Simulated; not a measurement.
**H_i (bond centre, by F) in KF (Fm-3m): charge-transition levels and formation energies**

Aim: at which Fermi levels does H_i (bond centre, by F) in KF (Fm-3m) change its charge? The model is a cell of 54 host atoms with 1 H put in.

Method: place-levels on PBEsol runs: charge-transition levels and formation energies with image-charge correction and potential alignment at the atomic sites; PAW set soft_1.

This is a report of a sequence of runs, with most program output left out.

### 1. Set-up

The cell holds 55 atoms: 27 K, 27 F and 1 H. Its edges and angles: a = 11.262 Å, b = 11.262 Å, c = 11.262 Å, α = 60.0°, β = 60.0°, γ = 60.0°. It derives from KF (space group Fm-3m). Nearest the centre at fractional (0.417, 0.583, 0.583): H55 at 0.00 Å, F28 at 1.33 Å, K35 at 1.33 Å, K29 at 2.97 Å, K33 at 2.97 Å, K47 at 2.97 Å, K51 at 2.97 Å, F16 at 2.97 Å.

Known beforehand: the electronic dielectric constant, 2.02, and the static one, 6.21, from a response run on this crystal (DFPT, PBEsol) at that run's own cell.

The cell's shortest repeat is 11.3 Å.

### 2. The runs of each charge state

Levels follow from differences of total energies between charge states, each relaxed by itself.

Each atom starts 0.05 Å or so off its site in a random direction: a symmetric start keeps its symmetry, and would miss off-centre moves and Jahn–Teller distortions. Forces are taken at one point at (¼, ¼, ¼). The cell holds 1 electron more than the neutral one, with a uniform background that keeps it neutral on the whole.

The sampling was tested on the host first: at the k-points planned (1x1x1 shifted 0.25 0.25 0.25) its energy lies 0.000 eV an atom from the dense-mesh value, under the bound of 0.02 eV set for this test; that bounds the host's error, not the defect's.

One of the inputs; charge, spin and start change from state to state.

The input, qm1.relax/input.yaml:

```yaml
crystal:
  lattice:
    - [0.0, 7.9632402, 7.9632402]
    - [7.9632402, 0.0, 7.9632402]
    - [7.9632402, 7.9632402, 0.0]
  atoms:
    - { symbol: K, position: [0.0, 0.0, 0.0] }
    - { symbol: F, position: [0.16666667, 0.16666667, 0.16666667] }
[... 7 atom lines left out ...]
    - { symbol: F, position: [0.16666667, 0.5, 0.5] }
[... 1 atom line left out ...]
    - { symbol: F, position: [0.16666667, 0.5, 0.83333333] }
[... 3 atom lines left out ...]
    - { symbol: F, position: [0.16666667, 0.83333333, 0.5] }
    - { symbol: K, position: [0.0, 0.66666667, 0.66666667] }
[... 3 atom lines left out ...]
    - { symbol: K, position: [0.33333333, 0.0, 0.33333333] }
[... 2 atom lines left out ...]
    - { symbol: F, position: [0.5, 0.16666667, 0.83333333] }
    - { symbol: K, position: [0.33333333, 0.33333333, 0.0] }
[... 2 atom lines left out ...]
    - { symbol: F, position: [0.5, 0.5, 0.5] }
    - { symbol: K, position: [0.33333333, 0.33333333, 0.66666667] }
    - { symbol: F, position: [0.5, 0.5, 0.83333333] }
[... 1 atom line left out ...]
    - { symbol: F, position: [0.5, 0.83333333, 0.16666667] }
    - { symbol: K, position: [0.33333333, 0.66666667, 0.33333333] }
    - { symbol: F, position: [0.5, 0.83333333, 0.5] }
    - { symbol: K, position: [0.33333333, 0.66666667, 0.66666667] }
[... 9 atom lines left out ...]
    - { symbol: K, position: [0.66666667, 0.33333333, 0.33333333] }
    - { symbol: F, position: [0.83333333, 0.5, 0.5] }
    - { symbol: K, position: [0.66666667, 0.33333333, 0.66666667] }
[... 3 atom lines left out ...]
    - { symbol: K, position: [0.66666667, 0.66666667, 0.33333333] }
[... 1 atom line left out ...]
    - { symbol: K, position: [0.66666667, 0.66666667, 0.66666667] }
[... 1 atom line left out ...]
    - { symbol: H, position: [0.416667, 0.583333, 0.583333] }
  host:
    repeats: [3, 3, 3]
    atoms:
      - { symbol: K, position: [0.0, 0.0, 0.0] }
      - { symbol: F, position: [0.5, 0.5, 0.5] }
total_charge: -1
basis:
  ecutwfc: 420
  xc_grid: 2
hamiltonian:
  xc: pbesol
  pseudopotentials: { kind: paw, paw: { folder: soft_1 }, xc_functional: pbe }
kpoints:
  mp_grid: { grid: [1, 1, 1], shift: [0.25, 0.25, 0.25] }
scf:
  occupations: { method: fixed }
  max_iter: 60
output:
  forces: true
  charged_corrections:
    epsilon: 2.02
    static_epsilon: 6.21
    defect_position: [0.416667, 0.583333, 0.583333]
relax:
  f_tol: 0.02
  max_steps: 80
  random_displacement: { amplitude: 0.05, seed: 2664 }
checkpoint:
  write: "../qm1.relax.run"
  compress: false
  write_wavefunctions: true
  write_every: 100000
```

Run with:

```sh
$ dft run input.yaml --threads 4 --pin off --max-ram 7536MiB --backend cpu --events-out ev --progress --plain --runs-dir out
```

Defect states can disperse in a cell of this size, so the energy is taken again at a 2×2×2 shifted mesh, on the relaxed structure.

The run of this state that the levels use, under PBEsol:

The input, qm1.point/input.yaml:

```yaml
crystal:
  checkpoint: "../qm1.relax.run"
  host: checkpoint
total_charge: -1
basis:
  ecutwfc: 420
  xc_grid: 2
hamiltonian:
  xc: pbesol
  pseudopotentials: { kind: paw, paw: { folder: soft_1 }, xc_functional: pbe }
kpoints:
  mp_grid: { grid: [2, 2, 2], shift: [0.5, 0.5, 0.5] }
scf:
  occupations: { method: fermi_dirac, width: 0.01 }
  max_iter: 60
output:
  forces: true
  eigenvalues: true
  charged_corrections:
    epsilon: 2.02
    static_epsilon: 6.21
    defect_position: [0.416667, 0.583333, 0.583333]
  eigenstates: { localisation: true }
  populations: true
  band_densities: [{ bands: [v1, v1] }, { bands: [c1, c1] }]
  write_density: true
  write_potential: true
  volumetric_format: npy
checkpoint:
  read: "../qm1.relax.run"
  write: "../qm1.point.run"
  compress: false
  write_wavefunctions: false
  write_every: 100000
```

Relaxations under PBEsol at one point at (¼, ¼, ¼); times on 4 threads of Intel Xeon Platinum 8259CL at 2.50GHz (Skylake/Cascade Lake), shared host:

```
charge  moment (μB)  occupations    outcome  steps  largest displacement against the far atoms (Å)     time
    −1            0        fixed  converged     16                                            1.87  3.6 min
     0            1        fixed  converged     17                                            1.89  7.3 min
    +1            0        fixed  converged     15                                            1.31  3.2 min
```

Single points under PBEsol at a 2×2×2 shifted mesh; times on 4 threads of Intel Xeon Platinum 8259CL at 2.50GHz (Skylake/Cascade Lake), shared host:

```
charge  moment (μB)  occupations    outcome     time
    −1            0  fermi-dirac  converged     71 s
     0            1  fermi-dirac  converged  2.9 min
    +1            0  fermi-dirac  converged     74 s
```

Distances (Å) from H55 to the nearest atoms after relaxation with PBEsol:

```
charge  moment (μB)      1.      2.      3.      4.      5.      6.
    −1            0  K 2.30  K 2.30  K 2.30  K 2.30  F 2.68  F 2.68
     0            1  F 2.33  F 2.33  F 2.33  F 2.35  K 2.38  K 2.39
    +1            0  F 1.15  F 1.15  K 2.36  K 2.36  K 3.24  K 3.24
```

### 3. Placing the levels, PBEsol

A charged cell interacts with its images and the background, and its potential has another zero than the host's. place-levels removes the first by a point-charge model, screened by the static dielectric constant since the ions have relaxed around the charge, and the second by comparing potentials at atoms far from the defect.

The host is a run of the defect-free crystal in the same cutoffs, grids and k-points, so that basis and sampling errors cancel in part in the differences. Its band edges come from a run of the primitive cell that searches the zone for them. Chemical potentials are energies per atom of H (H2 molecule), run with the same functional and cutoff.

The input, levels.point.yaml:

```yaml
host:
  run: host.point.run
  levels_from: { run: edges.point.run }
states: [qm1.point.run, q0_M1.point.run, qp1.point.run]
geometry_from:
  qm1.point.run: qm1.relax.run
  q0_M1.point.run: q0_M1.relax.run
  qp1.point.run: qp1.relax.run
chemical_potentials:
  H:
    energy: -15.609228
    dataset: "<sha256 of the dataset>"
epsilon: 2.02
static_epsilon: 6.21
vertical:
  - { from: qm1.point.run, to: qm1.point_neutral.run }
  - { from: qp1.point.run, to: qp1.point_neutral.run }
```

Run with:

```sh
$ dft place-levels levels.point.yaml -- --threads 4 --pin off --max-ram 7536MiB
```

Wall time 0.67 s (4 threads of Intel Xeon Platinum 8259CL at 2.50GHz (Skylake/Cascade Lake), shared host).

Under PBEsol the gap is 6.15 eV, (+1/0) 5.18, (0/−1) 4.19 eV; the steps are inverted, so the lowest state changes at (+1/−1) 4.69 eV.

Levels between the charges placed, in eV above the valence top:

```
        gap (eV)  (+1/0)  (0/−1)
PBEsol      6.15    5.18    4.19
```

Corrections by state:

```
charge  moment (μB)  image terms and alignment (eV)  band filling (eV)  ε used  over the lowest of its charge, as the program ranks them, band filling apart (eV)
    +1          0.0                           0.353                  -    6.21                                                                              0.000
     0          1.0                           0.000                  -       -                                                                              0.000
    −1          0.0                           0.299                  -    6.21                                                                              0.000
```

The charged structures listed were also run neutral, and place-levels reads from each pair, by the potential or the spins, how wide the charge is by which they differ; that can be the carrier of either run.

```
charge  rms radius (Å)  spread where it is widest against the cell (Å)  wide from (Å)  reading
    +1             5.9                                            3.86           1.59     wide
    −1             1.4                                            0.82           1.59   narrow
```

The neutral runs of these pairs need not share the spin of the lowest neutral state, and very wide values only mean spread over the cell.

From the program's caveats on the states, each cut to its opening words:

- charge +1: it parts from the run at its places by a charge that spreads by about 3.9 Å along one vector (1.6 Å or more is wide), by its potential at epsilon 2.02, taken [...]
- charge +1, 0 (1 μB), −1: its alignment with the host at atomic sites is doubtful: the cell is too small to show whether the defect's potential has decayed: take a larger one
- charge +1: the far atoms show a dipole or second moment of the defect's charge, for which the correction takes or leaves out 0.278 eV: further moments aren't read, and [...]
- charge 0 (1 μB): flagged: stability check not made

The host's formation energy from the elements is -2.715 eV per atom; it sets how far the chemical potentials can move.

Limit set by the element alone; other compounds of these elements are not counted. Chemical potentials from the elements' reference states: F 0.00 eV, K -5.43 eV, H 0.00 eV. Formation energy by charge state (F-rich; gap 6.15 eV):

```
charge  at valence top (eV)  at conduction bottom (eV)  correction included (eV)
    +1                -2.52                       3.63                      0.35
     0                 2.66                       2.66                      0.00
    −1                 6.85                       0.71                      0.30
```

Fermi level (eV), lowest formation energy (eV) and a bar from the least value:
```
     0.00      -2.52 
     0.56      -1.96 ####
     1.12      -1.40 #######
     1.67      -0.84 ###########
     2.23      -0.29 ###############
     2.79       0.27 ###################
     3.35       0.84 #######################
     3.91       1.39 ##########################
     4.47       1.95 ##############################
     5.03       1.83 #############################
     5.59       1.27 #########################
     6.15       0.71 ######################
```

Limit set by the element alone; other compounds of these elements are not counted. Chemical potentials from the elements' reference states: K 0.00 eV, F -5.43 eV, H 0.00 eV. Formation energy by charge state (K-rich; gap 6.15 eV):

```
charge  at valence top (eV)  at conduction bottom (eV)  correction included (eV)
    +1                -2.52                       3.63                      0.35
     0                 2.66                       2.66                      0.00
    −1                 6.85                       0.71                      0.30
```

Fermi level (eV), lowest formation energy (eV) and a bar from the least value:
```
     0.00      -2.52 
     0.56      -1.96 ####
     1.12      -1.40 #######
     1.67      -0.84 ###########
     2.23      -0.29 ###############
     2.79       0.27 ###################
     3.35       0.84 #######################
     3.91       1.39 ##########################
     4.47       1.95 ##############################
     5.03       1.83 #############################
     5.59       1.27 #########################
     6.15       0.71 ######################
```

### 4. Effect of the sampling

The relaxations' own energies give the levels at their sampling, for comparison.

The input, levels.relax_mesh.yaml:

```yaml
host:
  run: host.relax.run
  levels_from: { run: edges.relax.run }
states: [qm1.relax.run, q0_M1.relax.run, qp1.relax.run]
chemical_potentials:
  H:
    energy: -15.609228
    dataset: "<sha256 of the dataset>"
```

Run with:

```sh
$ dft place-levels levels.relax_mesh.yaml -- --threads 4 --pin off --max-ram 7536MiB
```

It took 0.24 s on 4 threads.

Levels between neighbouring charges, in eV above the valence top:

```
                        gap (eV)  (+1/0)  (0/−1)
one point at (¼, ¼, ¼)      6.15    5.18    4.18
  a 2×2×2 shifted mesh      6.15    5.18    4.19
```

Going from one point at (¼, ¼, ¼) to a 2×2×2 shifted mesh moves the levels that carry no band-filling term by up to 0.02 eV and formation energies against the elements by up to 0.02 eV.

### 5. place-levels, r2SCAN

r2SCAN on the same structure is run to see how far the result rests on the functional, though not on the errors that semilocal functionals share; the sampling changes too, to one point at (¼, ¼, ¼), so differences hold both changes.

The input, qm1.r2scan/input.yaml:

```yaml
crystal:
  checkpoint: "../qm1.relax.run"
  host: checkpoint
total_charge: -1
basis:
  ecutwfc: 500
  xc_grid: 2
hamiltonian:
  xc: r2scan
  pseudopotentials: { kind: paw, paw: { folder: soft_1 } }
kpoints:
  mp_grid: { grid: [1, 1, 1], shift: [0.25, 0.25, 0.25] }
scf:
  occupations: { method: fermi_dirac, width: 0.01 }
  max_iter: 60
output:
  forces: true
  eigenvalues: true
  charged_corrections:
    epsilon: 2.02
    static_epsilon: 6.21
    defect_position: [0.416667, 0.583333, 0.583333]
  eigenstates: { localisation: true }
  populations: true
  band_densities: [{ bands: [v1, v1] }, { bands: [c1, c1] }]
  write_density: true
  write_potential: true
  volumetric_format: npy
checkpoint:
  write: "../qm1.r2scan.run"
  compress: false
  write_wavefunctions: false
  write_every: 100000
```

Wall time 52 s (4 threads); peak memory 2.5 GiB; 3.2 min of CPU time.

The input, levels.r2scan.yaml:

```yaml
host:
  run: host.r2scan.run
states: [qm1.r2scan.run, q0_M1.r2scan.run, qp1.r2scan.run]
geometry_from:
  qm1.r2scan.run: qm1.relax.run
  q0_M1.r2scan.run: q0_M1.relax.run
  qp1.r2scan.run: qp1.relax.run
chemical_potentials:
  H:
    energy: -15.945394
    dataset: "<sha256 of the dataset>"
```

Run with:

```sh
$ dft place-levels levels.r2scan.yaml -- --threads 4 --pin off --max-ram 7536MiB
```

Elapsed: 0.34 s, on 4 threads.

Under r2SCAN the gap is 6.94 eV, (+1/0) 5.25, (0/−1) 4.76 eV; the steps are inverted, so the lowest state changes at (+1/−1) 5.01 eV.

### 6. The ladder

Levels between neighbouring charges, in eV above each run's own valence top:

```
                                        gap (eV)  (+1/0)  (0/−1)  CPU time a state at this stage (restarts are quicker than cold starts)
            PBEsol, 2×2×2 shifted mesh      6.15    5.18    4.19                                                                 6.5 min
r2SCAN on PBEsol structures, (¼, ¼, ¼)      6.94    5.25    4.76                                                                 5.2 min
```

### 7. Results

| Item | Value |
| --- | --- |
| gap of the host | 6.15 eV (PBEsol) |
| level (plus 1/0) | 5.18 eV above the valence top, not a change between lowest states |
| level (0/minus 1) | 4.19 eV above the valence top, not a change between lowest states |
| level (plus 1/minus 1) | 4.69 eV above the valence top |
| lowest of the charges placed, just above the valence top (0.02 eV) | +1 |
| lowest of the charges placed, just below the conduction bottom (0.02 eV) | −1 |
| lowest formation energy at mid-gap of the charges run, F-rich | 0.55 eV |
| lowest formation energy at mid-gap of the charges run, K-rich | 0.55 eV |

What this shows: Of the charges placed (−1, 0 and +1), the lowest changes at 4.69 eV (+1/−1) above the valence top, in a gap of 6.15 eV. (+1/−1) passes over charge 0, which lies 0.49 eV above the two there; a lower structure or spin state of it, if missed, would change that. Charges above +1 and below −1 were not placed, so these runs say nothing of levels that involve them. States placed: +1 at 0 μB; 0 at 1 μB; −1 at 0 μB. Other spin states or structures, where not listed, weren't placed. At charge −1, 0 and +1 the atom put in ends up to 1.9 Å from its starting place, so the name tells the start alone and the levels can join different sites. H is taken at its element; compounds, which aren't counted here, bound the chemical potentials and would shift these formation energies. Going from one point at (¼, ¼, ¼) to a 2×2×2 shifted mesh moves the levels that carry no band-filling term by up to 0.02 eV and formation energies against the elements by up to 0.02 eV. The program doubts the alignment of potentials for at least one state, a sign that the cell is small. What this leaves open: PBEsol makes the gap too small and tends to spread out bound carriers; where a gas molecule sets a chemical potential or the host's formation energy, its binding is uncorrected.

[Logs are printed without paths, hosts, clocks, repeated set-up lines and the standing remarks that a program may print on its own settings, such as how far it seeks lower states.]

[Hosts, paths, dates, database ids (printed as entryN), source tags and the programs' standing remarks are cut or masked in the printed files.]

[Where a table of states has a column of steps, it counts the stored structures, which are thinned; the runs took as many ionic steps or more.]

[A defect's name tells the site on which it was built; relaxed atoms can leave that site.]

[For some hosts the program warned that the k-mesh of the response run may be too coarse for force constants and the static dielectric constant; such warnings are not shown here.]
